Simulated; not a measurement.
# Simulated XPS, UPS and emission spectra of LaScO3, part 2 of 4

What would valence photoemission of LaScO3 look like, and what sets its shape? Spin–orbit coupling is left out of the bands throughout.

DFT, PBE, plane-wave PAW, default files, scalar-relativistic (the session's first sound run).

So far: Set-up; The base run.

## Step 2: The base run (continued)

Electrostatic potential energy in the bc plane at fractional x = 0.028, with atoms of La and Sc and O within 0.2 Å of it. With pseudopotentials it is smooth inside the atoms' cores, unlike the true potential.

Ten even steps from '_' (-38 eV) to '@' (14 eV), each cell a mean:
```
@@@@%%**..____..++%%@@@@@@@@**::..==....**%%@@
@@@@@@##++----==##@@@@@@@@@@##==......==##@@@@
@@@@@@%%%%######%%@@@@@@@@@@%%##++==++##%%@@@@
@@@@@@@@@@@@@@@@@@@@@@@@@@@@@@@@%%%%%%@@@@@@@@
%%%%@@@@%%****%%@@@@%%%%%%@@@@@@@@@@@@@@@@@@%%
++**%%@@++....==@@%%**++**##@@@@@@@@@@@@@@##**
__--**%%==____==%%**--__..==%%@@@@@@@@@@%%++..
____++%%##====##%%++______::##@@%%##%%@@##--__
__..**%%@@@@@@@@%%**..____--##%%++::==%%##==__
--++##@@@@@@@@@@@@##++----**%%%%--..--%%%%**==
##%%@@@@@@@@@@@@@@@@%%####%%@@@@**==**@@@@%%##
@@@@@@@@@@@@@@@@@@@@@@@@@@@@@@@@@@@@@@@@@@@@@@
@@@@@@@@%%####%%@@@@@@@@@@@@@@%%%%##%%%%@@@@@@
@@@@@@%%++----++##@@@@@@@@@@%%**==--==**%%@@@@
@@@@%%**::____::**%%@@@@@@@@##--....__--##@@@@
@@@@%%++........==%%@@@@@@%%**..::++::..**%%@@
```
Columns run along b (8.1 Å; values clipped at the 3rd and 97th percentile), rows up along c (5.7 Å). Atoms in or near the plane, at fractional coordinates: La at (0.75, 0.99), Sc at (0.50, 0.50), Sc at (0.00, 0.50), O at (0.25, 0.60).

Valence density in the bc plane at fractional x = 0.028, with atoms of La and Sc and O within 0.2 Å of it. It is the smooth field of the valence electrons, not physical close to the nuclei.

Ten even steps from '_' (0.1 e/Å³) to '@' (6.9 e/Å³), each cell a mean:
```
________..::::::..____________..::::::..______
________........______________..::::::..______
________________________________......________
______________________________________________
________..::::..______________________________
..______--####--______....__________________..
**--..__--%%%%--____--**++::______________..++
@@**..__..====..__..**@@%%--____......____--%%
%%++..____________..++%%##--__..--++--..__::##
--..________________..--::..__..==**==..____::
________________________________::--::________
______________________________________________
______________________________________________
________........________________......________
________..::::..______________..::::::..______
______..::::::::..____________::::::::::______
```
Columns run along b (8.1 Å), rows up along c (5.7 Å). Atoms in or near the plane, at fractional coordinates: La at (0.75, 0.99), Sc at (0.50, 0.50), Sc at (0.00, 0.50), O at (0.25, 0.60).

ELF in the bc plane at fractional x = 0.028, with atoms of La and Sc and O within 0.2 Å of it. It is the smooth field of the valence electrons, not physical close to the nuclei.

Ten even steps from '0' (0.03) to '9' (0.84), each cell a mean:
```
00289889920000695149610
00158998610000389898300
00013443100000148985100
00013443100000003430000
00058998500000000000000
53169779703541000100014
77359669527786015651058
37539999347358148994276
58416886148577279897267
75101331015773289898237
11000000001110279997201
34310000134310035653101
55312553135530012331002
44237997324420268886202
21169889611200698689610
00289668820001894049810
```
Columns run along b (8.1 Å), rows up along c (5.7 Å). Atoms in or near the plane, at fractional coordinates: La at (0.75, 0.99), Sc at (0.50, 0.50), Sc at (0.00, 0.50), O at (0.25, 0.60).

Recipe: projected DOS times atomic cross section and asymmetry factor (linear light, 0° from the polarisation), occupied states only, Fermi edge at 20 K, a Lorentzian width of 0.1 eV growing by 0.05 eV per eV of binding energy, and a resolution of 0.35 eV. Curves are cut 10 eV under the photon energy, above any shell that the free atom's threshold puts out of reach, or at the lower edge of the window: 11.2 eV at 21.2 eV, 24.5 eV at 40.8 eV, 31.4 eV at 1486.7 eV, 31.4 eV at 5414.7 eV and 31.4 eV at 9251.7 eV. A star in tables and legends marks shells that hold the states left over by the projection (0.3 % of the filled ones), a stand-in for orbitals that the files don't project on. Matrix elements of the solid and inelastic losses aren't modelled, nor non-dipole terms, which matter above 3 keV.

How the area divides among the shells (%):

| shell | 21.2 eV | 40.8 eV | 1486.7 eV | 5414.7 eV | 9251.7 eV |
| --- | --- | --- | --- | --- | --- |
| La 5s | 0.0 | 0.0 | 11.7 | 24.6 | 32.9 |
| La 5p | 0.0 | 11.2 | 33.9 | 51.1 | 50.4 |
| La 5d | 8.7 | 2.4 | 3.4 | 1.7 | 1.0 |
| O 2s | 0.0 | 8.0 | 20.3 | 12.2 | 9.4 |
| O 2p | 85.0 | 71.5 | 2.0 | 0.3 | 0.1 |
| Sc 3p | 0.0 | 0.0 | 27.2 | 9.0 | 4.9 |
| Sc 3d | 5.9 | 6.1 | 0.2 | 0.0 | 0.0 |

Cross sections used, in Mb an electron:

| shell | 21.2 eV | 40.8 eV | 1486.7 eV | 5414.7 eV | 9251.7 eV |
| --- | --- | --- | --- | --- | --- |
| La 5s | - | - | 0.0016 | 1.4e-4 | 4.9e-5 |
| La 5p | - | 0.55 | 0.0016 | 1.1e-4 | 2.8e-5 |
| La 5d | 3.4 | 0.48 | 6.5e-4 | 1.6e-5 | 2.6e-6 |
| O 2s | - | 0.40 | 9.4e-4 | 2.4e-5 | 4.8e-6 |
| O 2p | 2.7 | 1.6 | 6.3e-5 | 4.6e-7 | 5.3e-8 |
| Sc 3p | - | - | 0.0015 | 2.8e-5 | 4.4e-6 |
| Sc 3d | 3.1 | 1.8 | 5.7e-5 | 2.6e-7 | 2.4e-8 |

At this level the gap is 3.95 eV on the path.

## Step 3: With a Hubbard U

This step: DFT, PBE+U, plane-wave PAW, default files, scalar-relativistic.

Semilocal functionals spread d and f electrons too much; a Hubbard U localises them.

The input, input.yaml:

```yaml
crystal:
  lattice:
    - [5.7907, 0.0, 0.0]
    - [0.0, 8.0945, 0.0]
    - [0.0, 0.0, 5.6803]
  atoms:
    - { symbol: La, position: [0.4572, 0.25, 0.49] }
    - { symbol: La, position: [0.5428, 0.75, 0.51] }
    - { symbol: La, position: [0.0428, 0.75, 0.99] }
    - { symbol: La, position: [0.9572, 0.25, 0.01] }
    - { symbol: Sc, position: [0.0, 0.5, 0.5] }
    - { symbol: Sc, position: [0.0, 0.0, 0.5] }
    - { symbol: Sc, position: [0.5, 0.5, 0.0] }
    - { symbol: Sc, position: [0.5, 0.0, 0.0] }
    - { symbol: O, position: [0.0277, 0.25, 0.5968] }
    - { symbol: O, position: [0.9723, 0.75, 0.4032] }
    - { symbol: O, position: [0.4723, 0.75, 0.0968] }
    - { symbol: O, position: [0.5277, 0.25, 0.9032] }
    - { symbol: O, position: [0.2042, 0.4479, 0.2073] }
    - { symbol: O, position: [0.7958, 0.9479, 0.7927] }
    - { symbol: O, position: [0.2958, 0.5521, 0.7073] }
    - { symbol: O, position: [0.7042, 0.0521, 0.2927] }
    - { symbol: O, position: [0.7958, 0.5521, 0.7927] }
    - { symbol: O, position: [0.2042, 0.0521, 0.2073] }
    - { symbol: O, position: [0.7042, 0.4479, 0.2927] }
    - { symbol: O, position: [0.2958, 0.9479, 0.7073] }
kpoints:
  mp_grid: { grid: [4, 4, 4] }
  band_path:
    path:
      - [0.0, 0.0, 0.0]
      - [0.5, 0.0, 0.0]
      - [0.5, 0.5, 0.0]
      - [0.0, 0.5, 0.0]
      - [0.0, 0.0, 0.0]
      - [0.0, 0.0, 0.5]
      - [0.5, 0.0, 0.5]
      - [0.5, 0.5, 0.5]
      - [0.0, 0.5, 0.5]
      - [0.0, 0.0, 0.5]
    npoints: 6
scf:
  occupations: { method: fermi_dirac, width: 0.02 }
  n_extra_bands: 40
hamiltonian:
  xc: pbe
  pseudopotentials: { kind: paw }
  hubbard: [{ species: La, l: f, u_eff: 6 }]
output:
  forces: true
  stress: true
  dos:
    projected:
      site_lists:
        La1: [0, 1, 2, 3]
        Sc5: [4, 5, 6, 7]
        O9: [8, 9, 10, 11]
        O13: [12, 13, 14, 15, 16, 17, 18, 19]
    de: 0.05
    e_range: [-36, 12]
    nscf_kmesh: { grid: [6, 6, 8] }
  fatbands: true
```

Run with:

```console
> dft run input.yaml --threads 4 --pin off --max-ram 8192MiB --backend cpu --events-out ev --progress --plain --runs-dir out
```

Numbers of over 12 decimals in the logs are rounded to 6 here.

The program printed:

```text
[...]
Sc: projections on atomic orbitals take those of the free atom [Ne] 3s2 3p6 3d1 4s2, of charge +0.00 (hamiltonian.pseudopotentials.projection_atoms); the dataset's partial waves leave at most 3.7e-7 of an orbital's norm unspanned inside its sphere
O: projections on atomic orbitals take those of the free atom [He] 2s2 2p4, of charge +0.00 (hamiltonian.pseudopotentials.projection_atoms); the dataset's partial waves leave at most 1.9e-8 of an orbital's norm unspanned inside its sphere
[...]
Crystal: 20 atoms, lattice volume = 266.252 Å³
Basis set: ecut = 420 eV, 5247 PW (Γ), exchange–correlation on 80×120×80 points (8 copies of the dense FFT grid, shifted against one another)
Bands: 120, of which v1, the nominal top of the filled ones, is band 80 counted from 1 (79 counted from 0)
Symmetry: 8 space group operations
[...]
k-points: 27 of 64
[...]
iter 1 solved again at ethr=2.33e-3 eV; its pass at ethr=3.10e-3 eV (dr2=3.73e0 eV) is discarded
[...]
SCF iter   9: F=-40391.167912 eV  HF=-40391.167912 eV  |F-HF|=1.60e-8  |Δ(HF+E_count)|=   1.01e-6  Δρ=2.60e-6  dr2=1.86e-8  ethr=6.25e-11  ⟨swp⟩=14.1  Hψ=21138  notcnv=0
SCF 1 converged in 9 iterations: F = -40391.167912 eV  dr2 = 1.86e-8
[...]
NSCF: frozen V_eff on 55 k-points
[...]
SCF converged after 9 iterations
Free energy (F): -40391.167912 eV
[...]
Internal energy: -40391.167912 eV  (E = F + TS)
E sigma→0 (E₀):  -40391.167912 eV
Fermi energy:    12.212279 eV
[...]
--- Forces (eV/Å), atoms counted from 1 ---
  atom   1  La    -0.07163163     0.00000000    -0.07217905
  atom   2  La     0.07163163     0.00000000     0.07217905
  atom   3  La     0.07163163     0.00000000    -0.07217905
  atom   4  La    -0.07163163     0.00000000     0.07217905
  atom   5  Sc    -0.00000000     0.00000000     0.00000000
  atom   6  Sc    -0.00000000    -0.00000000     0.00000000
  atom   7  Sc     0.00000000     0.00000000     0.00000000
  atom   8  Sc     0.00000000    -0.00000000     0.00000000
  atom   9  O      0.07706726    -0.00000000     0.00475461
  atom  10  O     -0.07706726     0.00000000    -0.00475461
  atom  11  O     -0.07706726     0.00000000     0.00475461
  atom  12  O      0.07706726    -0.00000000    -0.00475461
  atom  13  O      0.11582402     0.03835134    -0.10245338
  atom  14  O     -0.11582402     0.03835134     0.10245338
  atom  15  O     -0.11582402    -0.03835134    -0.10245338
  atom  16  O      0.11582402    -0.03835134     0.10245338
  atom  17  O     -0.11582402    -0.03835134     0.10245338
  atom  18  O      0.11582402    -0.03835134    -0.10245338
  atom  19  O      0.11582402     0.03835134     0.10245338
  atom  20  O     -0.11582402     0.03835134    -0.10245338
  max |Σ_I F_I| component: 1.39e-17 eV/Å
--- Stress (GPa, compression-positive) ---
        3.776306       0.000000       0.000000
        0.000000       4.163539       0.000000
        0.000000       0.000000       4.432731
  P = ⅓ Tr σ = 4.1242 GPa (41.242 kbar)
--- Band table (eV; the first three rows and the last of 27) ---
  k-point 0: bands = [... 76 lower, 9.8539, 9.9425, 10.0638, 10.0911, 14.3269, 14.3687, 14.4515, 14.9789, ... 36 higher]
  k-point 1: bands = [... 76 lower, 9.7341, 9.9730, 9.9741, 10.0137, 14.4551, 14.5861, 14.6440, 15.1207, ... 36 higher]
  k-point 2: bands = [... 76 lower, 9.7887, 9.7887, 9.9333, 9.9333, 14.8287, 14.8287, 14.9856, 14.9856, ... 36 higher]
  k-point 26: bands = [... 76 lower, 9.8302, 9.8302, 9.8302, 9.8302, 15.0138, 15.0138, 15.0138, 15.0138, ... 36 higher]
Occupation matrices written to <dir>
```

Wall time 99 s (4 threads of Arm Neoverse V2, shared host); peak memory 3.1 GiB; 6.5 min of CPU time.

Numbers from this step:

```
free energy                                    : -40391.1679 eV
Fermi energy                                   : 12.21 eV
pressure                                       : 4.124 GPa
gap on the k-mesh                              : 4.236 eV
share of occupied states in no projected shell : 0.0027 of the occupied states in the window
gap on the path                                : 4.236 eV
least direct gap on the path                   : 4.236 eV
```

Electronic bands along the path, in eV, zero at the valence-band maximum; v1 is the highest filled band, c1 the lowest empty one:

| point | v4 | v3 | v2 | v1 | c1 | c2 | c3 | c4 |
| --- | --- | --- | --- | --- | --- | --- | --- | --- |
| Γ | -0.24 | -0.15 | -0.03 | 0.00 | 4.24 | 4.28 | 4.36 | 4.89 |
| halfway | -0.40 | -0.19 | -0.17 | -0.13 | 4.43 | 4.53 | 4.69 | 5.04 |
| X | -0.40 | -0.40 | -0.11 | -0.11 | 4.88 | 4.88 | 5.02 | 5.02 |
| halfway | -0.42 | -0.42 | -0.15 | -0.15 | 4.84 | 4.84 | 5.02 | 5.02 |
| S | -0.28 | -0.28 | -0.28 | -0.28 | 4.91 | 4.91 | 4.91 | 4.91 |
| halfway | -0.29 | -0.29 | -0.28 | -0.28 | 4.75 | 4.75 | 4.82 | 4.82 |
| Y | -0.24 | -0.24 | -0.16 | -0.16 | 4.55 | 4.55 | 4.75 | 4.75 |
| halfway | -0.24 | -0.20 | -0.18 | -0.05 | 4.38 | 4.42 | 4.44 | 4.82 |
| Γ | -0.24 | -0.15 | -0.03 | 0.00 | 4.24 | 4.28 | 4.36 | 4.89 |
| halfway | -0.36 | -0.12 | -0.12 | -0.08 | 4.36 | 4.50 | 4.55 | 5.03 |
| Z | -0.30 | -0.30 | -0.16 | -0.16 | 4.74 | 4.74 | 4.89 | 4.89 |
| halfway | -0.34 | -0.34 | -0.15 | -0.15 | 4.66 | 4.66 | 4.98 | 4.98 |
| U | -0.28 | -0.28 | -0.23 | -0.23 | 4.61 | 4.61 | 5.03 | 5.03 |
| halfway | -0.30 | -0.30 | -0.20 | -0.20 | 4.72 | 4.72 | 5.02 | 5.02 |
| R | -0.26 | -0.26 | -0.26 | -0.26 | 4.92 | 4.92 | 4.92 | 4.92 |
| halfway | -0.36 | -0.36 | -0.19 | -0.19 | 4.79 | 4.79 | 4.92 | 4.92 |
| T | -0.30 | -0.30 | -0.16 | -0.16 | 4.64 | 4.64 | 5.01 | 5.01 |
| halfway | -0.22 | -0.22 | -0.19 | -0.19 | 4.67 | 4.67 | 4.95 | 4.95 |
| Z | -0.30 | -0.30 | -0.16 | -0.16 | 4.74 | 4.74 | 4.89 | 4.89 |

Of the projections kept (La s, La d, La f, Sc s, Sc d, O s, O p, not projected), the largest for each band there; the rest of the weight can lie on other orbitals:

| point | v4 | v3 | v2 | v1 | c1 | c2 | c3 | c4 |
| --- | --- | --- | --- | --- | --- | --- | --- | --- |
| Γ | O p 0.92 | O p 0.92 | O p 0.97 | O p 0.95 | Sc d 0.76 | Sc d 0.73 | Sc d 0.75 | Sc d 0.91 |
| X | O p 0.93 | O p 0.93 | O p 0.93 | O p 0.93 | Sc d 0.73 | Sc d 0.73 | Sc d 0.52 | Sc d 0.52 |
| S | O p 0.92 | O p 0.92 | O p 0.92 | O p 0.92 | Sc d 0.48 | Sc d 0.48 | Sc d 0.48 | Sc d 0.48 |
| Y | O p 0.93 | O p 0.93 | O p 0.94 | O p 0.94 | Sc d 0.83 | Sc d 0.83 | Sc d 0.63 | Sc d 0.63 |
| Γ | O p 0.92 | O p 0.92 | O p 0.97 | O p 0.95 | Sc d 0.76 | Sc d 0.73 | Sc d 0.75 | Sc d 0.91 |
| Z | O p 0.90 | O p 0.90 | O p 0.93 | O p 0.93 | Sc d 0.59 | Sc d 0.59 | Sc d 0.49 | Sc d 0.49 |

This run's widths, added to any smearing of the DOS itself: Gaussian 0.15 eV, Lorentzian 0.2 eV plus 0.05 an eV of depth. Table of intensity by binding energy, zero at the valence-band maximum; values in % of the maximum within 13 eV:

| binding energy (eV) | 21.2 eV | 60 eV | 1486.7 eV | 5950 eV |
| --- | --- | --- | --- | --- |
| 0 | 30.9 | 33.5 | 5.66 | 1.32 |
| 2 | 99.2 | 99.3 | 23.6 | 6.64 |
| 4 | 4.29 | 4.32 | 1.83 | 0.935 |
| 6 | 0.772 | 0.916 | 1.25 | 0.948 |
| 8 | 0.332 | 0.574 | 1.87 | 1.58 |
| 10 | 0.185 | 0.705 | 3.99 | 3.63 |
| 12 | - | 2.73 | 21.4 | 20.9 |
| 14 | - | 9.84 | 86.9 | 89.2 |
| 16 | - | 17.9 | 75.4 | 48.3 |
| 18 | - | 2.42 | 11.8 | 8.09 |
| 20 | - | 0.723 | 4.79 | 2.89 |
| 22 | - | 0.629 | 6.17 | 2.80 |
| 24 | - | 1.75 | 22.1 | 7.38 |
| 26 | - | 5.93 | 78.4 | 24.0 |
| 28 | - | 0.904 | 13.2 | 8.85 |
| 30 | - | 1.39 | 31.6 | 44.9 |

Spectra as before, but with a recipe of its own (widths, and in some runs the light), which changes peak heights and what is resolved: Gaussian 0.15 eV, Lorentzian 0.2 eV plus 0.05 times the binding energy, unpolarised light, analyser at 54.7°, Fermi edge at 77 K; some photon energies differ too.

Side by side:

| quantity | this run | base run | difference |
| --- | --- | --- | --- |
| gap on the path (eV) | 4.2358 | 3.9454 | 0.290 |
| least direct gap on the path (eV) | 4.2358 | 3.9454 | 0.290 |
| gap on the k-mesh (eV) | 4.2358 | 3.9454 | 0.290 |

The two runs differ clearly in the gap on the k-mesh: 4.24 eV against 3.95 eV.

[end of part 2 of 4]

[Logs are printed without paths, hosts, clocks, repeated set-up lines and the standing remarks that a program may print on its own settings, such as how far it seeks lower states.]

[Hosts, paths, dates, database ids (printed as entryN), source tags and the programs' standing remarks are cut or masked in the printed files.]

[Maps of the electrostatic potential energy from the program leave out the sawtooth potential of an applied field or a dipole correction, so their vacuum need not be flat; work functions include it.]

[Peak lists hold at most the 14 tallest peaks of each spectrum; further lines can be left out.]
